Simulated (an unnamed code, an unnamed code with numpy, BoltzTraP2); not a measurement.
# What limits the mobility in BAs

Wanted: Fröhlich constants, polaron energies and a first estimate of mobilities in BAs. The cell was relaxed beforehand at this level; its volume lies 5.3 % under that of the starting entry.

Calculated with the unnamed code; DFT LDA, scalar-relativistic, plane waves, PAW.

This is a report of a sequence of runs, with most program output left out.

**1. The structure**

Symmetry: P6_3mc, No. 186, hexagonal system. The conventional cell has a = 3.329 Å, b = 3.329 Å, c = 5.514 Å, α = 90.00°, β = 90.00°, γ = 120.00°. Nearest to B lie 4 As at 2.04 to 2.06 Å. Nearest to As lie 4 B at 2.04 to 2.06 Å. Farther neighbours are not listed.

**2. Tighter thresholds**

The runs that follow take small differences, which need a base closer to rest than an ordinary relaxation gives.

The input, input.yaml:

```yaml
crystal:
  lattice:
    - [3.3292185091, 0.0, 0.0]
    - [-1.6646092545, 2.8831878036, 0.0]
    - [0.0, 0.0, 5.514072399]
  atoms:
    - { symbol: B, position: [0.3333333333, 0.6666666667, 0.3745386439] }
    - { symbol: B, position: [0.6666666667, 0.3333333333, 0.8745386439] }
    - { symbol: As, position: [0.3333333333, 0.6666666667, 0.0004603561] }
    - { symbol: As, position: [0.6666666667, 0.3333333333, 0.5004603561] }
kpoints:
  mp_grid: { grid: [9, 9, 6] }
hamiltonian:
  xc: lda
scf:
  occupations: { method: fixed }
output:
  forces: true
  stress: true
  eigenvalues: true
relax:
  adjacent_minimum: "off"
  f_tol: 0.001
  max_steps: 60
  cell: { stress_tol: 0.01 }
```

On the command line:

```
> dft run input.yaml --threads 2 --pin off --max-ram 5120MiB --backend cpu --events-out ev --progress --plain --runs-dir out
```

The job ended after 7.8 s (2 threads of Intel Xeon 6975P-C (Granite Rapids), shared host; peak memory 0.41 GiB; 15 s of CPU time).

Little changed from the start: no atom moved by 0.005 Å and no cell edge by 0.1 %.

This step gave:

```yaml
free_energy: -9847.0266 eV
pressure: 0.002145 GPa
energy_per_atom: -2461.7567 eV
volume_per_atom: 13.23 Å³
vbm_k: 0, 0, 0
cbm_k: 0, 0.4444, 0
gap_on_the_ground_state_mesh: 1.090 eV
direct_gap_on_the_ground_state_mesh: 2.312 eV
```

**3. Curvature at the band edges**

The curvature is taken from levels at small steps around each extremum, in 13 directions and at two step lengths.

The input, input.yaml:

```yaml
crystal:
  lattice:
    - [3.3289308265, 0.0, 0.0]
    - [-1.6644654132, 2.8829386632, 0.0]
    - [0.0, 0.0, 5.5136134845]
  atoms:
    - { symbol: B, position: [0.3333333333, 0.6666666667, 0.3745358752] }
    - { symbol: B, position: [0.6666666667, 0.3333333333, 0.8745358752] }
    - { symbol: As, position: [0.3333333333, 0.6666666667, 0.0004631248] }
    - { symbol: As, position: [0.6666666667, 0.3333333333, 0.5004631248] }
kpoints:
  mp_grid: { grid: [9, 9, 6] }
hamiltonian:
  xc: lda
scf:
  occupations: { method: gaussian, width: 0.01 }
  n_extra_bands: 10
output:
  eigenvalues: true
  eigenstates:
    kpoints:
      - [0.0, 0.500000012, 0.0]
      - [0.004238526, 0.497880749, 0.0]
      - [0.0, 0.503670684, 0.0]
      - [0.0, 0.500000012, 0.007020151]
      - [0.002997091, 0.501097023, 0.0]
      - [0.002997091, 0.49590591, 0.0]
      - [0.002997091, 0.498501467, 0.004963996]
      - [0.002997091, 0.498501467, -0.004963996]
      [... 151 more points cut here ...]
checkpoint:
  read: start.run
  write: ck
  compress: false
  write_wavefunctions: false
  write_every: 100000
```

The job ended after 5.5 s (2 threads; peak memory 0.4 GiB).

Numbers from this step:

```
gap                             : 1.051 eV
least direct gap at the extrema : 2.312 eV
```

Principal masses from central differences at 0.008 and 0.03 1/Å; none where several bands meet, where no mass tensor could be fitted or where the gap at the point is too small for a parabola. Band extrema:

```
      band  point      k1      k2  k3  valleys in the zone  degeneracy  E - E_VBM (eV)  direct gap there (eV)  m1 (m_e)  m2 (m_e)  m3 (m_e)  DOS mass of one valley (m_e)  conductivity mass (m_e)  non-parabolicity (1/eV)
conduction      M       0    -0.5   0                    3           1           1.051                  3.166     0.123      1.22      1.41                         0.597                    0.311                        -
conduction      K  0.3333  0.3333   0                    2           1           1.158                  5.879     0.245      0.42      0.42                         0.351                    0.339                        -
   valence      Γ       0       0   0                    1           2               0                  2.312         -         -         -                             -                        -                        -
```

The refined gap is 1.051 eV, 39 meV under the value on the ground-state mesh, which misses an extremum.

**4. Deformation potentials**

Levels of different cells share no zero. Differences between bands need none; single edges are taken against the potential at the nuclei and a deep semicore band.

This step: DFT LDA, scalar-relativistic, plane waves, PAW (unnamed code with numpy post-processing).

Numbers from this step:

| Property | Result |
| --- | --- |
| conduction volume potential | -0.885 eV, from the deepest semicore band |
| valence volume potential | -1.95 eV, from the deepest semicore band |
| longitudinal constants | 348.2, 348.2, 394.7 GPa, along x, y and z of the run's Cartesian frame, ions relaxed |
| modulus for uniform scaling (Voigt) | 147.6 GPa |
| bulk modulus | 147.6 GPa |
| volume deformation potential of the gap | 1.065 eV, dE_gap/dlnV |
| pressure coefficient of the gap | -6.7 meV/GPa |

Central differences at +-0.005; hydro per unit volume strain; mean over a degenerate set; potential at the nuclei: smooth potential under a Gaussian of 0.2 Å, mean over atoms; neither reference gives absolute potentials. Deformation, by row:

```
strain        band  point  kx (Å⁻¹)  ky (Å⁻¹)  kz (Å⁻¹)  dE/d(strain), from the electrostatic potential at the nuclei (eV)  the same from the deepest semicore band (eV)  lowest branch less the mean (eV)  highest branch less the mean (eV)
 hydro  conduction      M    -0.944     0.545         0                                                               1.14                                        -0.885                                 -                                  -
 hydro  conduction      K    -1.258         0         0                                                              4.153                                         2.129                                 -                                  -
 hydro     valence      Γ         0         0         0                                                              0.074                                         -1.95                                 0                                  0
    xx  conduction      M    -0.944     0.545         0                                                              3.167                                         1.172                                 -                                  -
    xx  conduction      M         0     -1.09         0                                                             -14.49                                        -16.48                                 -                                  -
    xx  conduction      K    -1.258         0         0                                                              5.788                                         3.793                                 -                                  -
    xx     valence      Γ         0         0         0                                                             -0.889                                        -2.885                            -4.649                              4.649
    zz  conduction      M    -0.944     0.545         0                                                              8.852                                         6.765                                 -                                  -
    zz  conduction      K    -1.258         0         0                                                              0.887                                        -1.201                                 -                                  -
    zz     valence      Γ         0         0         0                                                              1.991                                        -0.097                                 0                                  0
```

One per cent more volume, by uniform scaling, moves the gap of 1.05 eV by +11 meV.

**5. Zone-centre phonons and dielectric response**

Polar scattering is set by the two dielectric constants and the longitudinal optical modes, which linear response at the zone centre gives.

This step: DFT LDA, scalar-relativistic, plane waves, PAW (unnamed code).

input.yaml, the sections that differ from step 3:

```yaml
scf:
  occupations: { method: fixed }
output:
  eigenvalues: true
phonons:
  method: dfpt
  dielectric: true
  rigid_motions: translations
# crystal, kpoints, hamiltonian: as in step 3
# checkpoint: removed
```

It took 72 s on 2 threads; peak memory 0.95 GiB; 2.3 min of CPU time.

Numbers from this step:

```yaml
point_group: 6mm
```

ε∞:

```
9.31 0.00 0.00
0.00 9.31 0.00
0.00 0.00 9.92
```

ε₀ (ions relaxed, fixed cell):

```
 9.44  0.00  0.00
 0.00  9.44  0.00
 0.00  0.00 10.05
```

Born charge (rows field, columns displacement) (e), principal values of the symmetric part by kind of site:

```
atom  atoms with these values      low   middle     high     mean
  B1                        2  -0.5672  -0.5590  -0.5590  -0.5617
 As3                        2   0.5590   0.5590   0.5672   0.5617
```

In full for As3:

```
0.5590 0.0000 0.0000
0.0000 0.5590 0.0000
0.0000 0.0000 0.5672
```

Transverse modes. Lines of the infrared spectrum (strongest = 100):

```
position (cm⁻¹)  label  IR intensity ((D/A)^2/amu), degenerate modes summed, relative
            133     E2                                                            0.0
            314     B1                                                            0.0
            673     E2                                                            0.0
            692     A1                                                             51
            699     E1                                                            100
            714     B1                                                            0.0
```

No LO-TO term; unit eigenvectors of the mass-weighted matrix. Modes at Γ, with each element's share of the kinetic energy:

```
mode  frequency (cm⁻¹)  symmetry  B %  As %
   1               0.0         -   13    87
   2               0.0         -   13    87
   3               0.0         -   13    87
   4             133.4        E2   11    89
   5             133.4        E2   11    89
   6             314.4        B1    0   100
   7             672.9        E2   89    11
   8             672.9        E2   89    11
   9             692.2        A1   87    13
  10             699.3        E1   87    13
  11             699.3        E1   87    13
  12             713.8        B1  100     0
```

Displacements in mode 5 (133.4 cm⁻¹), the largest set to 1:
```
B1   0.90  0.04  0.00
B2  -0.90 -0.04  0.00
As3 -1.00 -0.05  0.00
As4  1.00  0.05  0.00
```

Displacements in mode 12 (713.8 cm⁻¹), the largest set to 1:
```
B1   0.00  0.00  1.00
B2   0.00  0.00 -1.00
As3  0.00  0.00  0.00
As4  0.00  0.00  0.00
```

The ions add only 0.13 to the dielectric constant, as the Born charges are small.

**6. Models fed with these numbers**

The masses and dielectric data now enter closed formulas: Feynman's polaron for polar coupling.

This step: DFT LDA, scalar-relativistic, plane waves, PAW (unnamed code with numpy post-processing).

This step gave:

```yaml
electron_hydrogenic_level: 45.6 meV, effective-mass donor or acceptor, conductivity mass and static constant
electron_bohr_radius: 16.4 Å
hole_hydrogenic_level: 58.4 meV, effective-mass donor or acceptor, conductivity mass and static constant
hole_bohr_radius: 12.8 Å
froehlich_estimate_of_the_gap_shift: -2.1 meV, zero-point, weak-coupling estimate
wannier_exciton_binding: 26.3, 25.6 meV, with eps_inf and with eps_static
```

Isotropic Froehlich model, one effective LO mode; binding, v, w, mass and radius near 0 K, while the mobility takes v and w at 300 K. Polarons, by row:

```
 carrier  Froehlich alpha  alpha hw (meV)  Feynman binding energy (meV)     v     w  model mass v²/w² (band masses)  radius (Å)  Hellwarth mobility at 300 K (cm²/Vs)
electron           0.0135            1.17                          1.18  2.95  2.94                               1         191                                 16500
    hole           0.0111           0.967                         0.971  2.95  2.95                               1         254                                 15600
```

Polar modes alone. Table of electron mobility, Hellwarth polaron by temperature:

```
temperature (K)  electron mobility, Hellwarth polaron (cm²/Vs)
            100                                          5.3e6
            150                                          2.7e5
            200                                          64100
            300                                          16500
            400                                           8640
            500                                           5900
            700                                           3790
```

Polar modes alone. The hole mobility, Hellwarth polaron by temperature:

```
temperature (K)  hole mobility, Hellwarth polaron (cm²/Vs)
            100                                      5.0e6
            150                                      2.5e5
            200                                      60600
            300                                      15600
            400                                       8160
            500                                       5570
            700                                       3590
```

Formulas: α = (e²/4πε₀ħ)(1/ε∞ − 1/ε₀)√(m/2ħω) with the density-of-states mass of one valley; Feynman's variational v and w at temperature (Ōsaka), with Hellwarth's mobility on the conductivity mass; acoustic rate ∝ D² kT g(E)/C; Brooks–Herring impurities; elastic rates added at each energy, and the polar term solved with its in-scattering on Rode's ladder of energies E ± ħω; hydrogenic level 13.6 eV · m/ε₀² on the conductivity mass.

The models took:

| Property | Result |
| --- | --- |
| masses from | DFT LDA, scalar-relativistic, plane waves, PAW  |
| coupling from | DFT LDA, scalar-relativistic, plane waves, PAW  |
| ε∞ | 9.515  |
| ε static | 9.643  |
| LO energy | 86.99 meV, effective (Hellwarth-Biaggio B) |
| longitudinal modulus | 363.7 GPa |
| potential reference | deepest semicore band  |
| electron DOS mass | 0.597 m_e, one valley and band |
| electron conductivity mass | 0.311 m_e |
| electron valleys or bands | 3  |
| hole DOS mass | 0.406 m_e, one valley and band |
| hole conductivity mass | 0.399 m_e |
| hole valleys or bands | 2  |

**7. What came out**

| Item | Value |
| --- | --- |
| electron polaron | α = 0.0135, binding 1.18 meV, Hellwarth mobility (polar modes) 16500 cm²/Vs at 300 K |
| hole polaron | α = 0.0111, binding 0.971 meV, Hellwarth mobility (polar modes) 15600 cm²/Vs at 300 K |
| electron hydrogenic level | 45.6 meV, effective-mass donor or acceptor, conductivity mass and static constant |
| electron bohr radius | 16.4 Å |
| hole hydrogenic level | 58.4 meV, effective-mass donor or acceptor, conductivity mass and static constant |
| hole bohr radius | 12.8 Å |
| Fröhlich estimate of the gap shift | -2.1 meV, zero-point, weak-coupling estimate |
| Wannier exciton binding | 26.3, 25.6 meV, with eps_inf and with eps_static |

**Reading.** Both carriers couple weakly to the polar modes (α under 1), and a band picture holds. No relaxation-time mobility is given for the electron: the model takes no shear part into its acoustic potential for this edge. No relaxation-time mobility is given for the hole: the model takes no shear part into its acoustic potential for this edge. The masses differ strongly by direction, which one averaged mobility hides. These are closed-form models on parabolic, isotropic bands, good for trends. They leave out intervalley, optical deformation and piezoelectric scattering, so where polar coupling is weak the mobilities can be several times too high, for holes up to ten times. The order of the valleys is fragile: by their volume potentials in LDA the K valley drops below the M valley at a volume change of about -3.5 %. Semilocal functionals usually give gaps that are too small, and light masses that are too light along with them. Spin–orbit coupling is left out, which can shift and split bands of the heavier elements. Below cubic symmetry pressure strains the axes unequally, so the pressure coefficient is built from the potentials along the axes and differs from −a/B.

[Launcher and loader lines and one remark on files are left out of these logs.]

[Logs are printed without paths, hosts, clocks, repeated set-up lines and the standing remarks that a program may print on its own settings, such as how far it seeks lower states.]

[Hosts, paths, dates, database ids (printed as entryN), source tags and the programs' standing remarks are cut or masked in the printed files.]
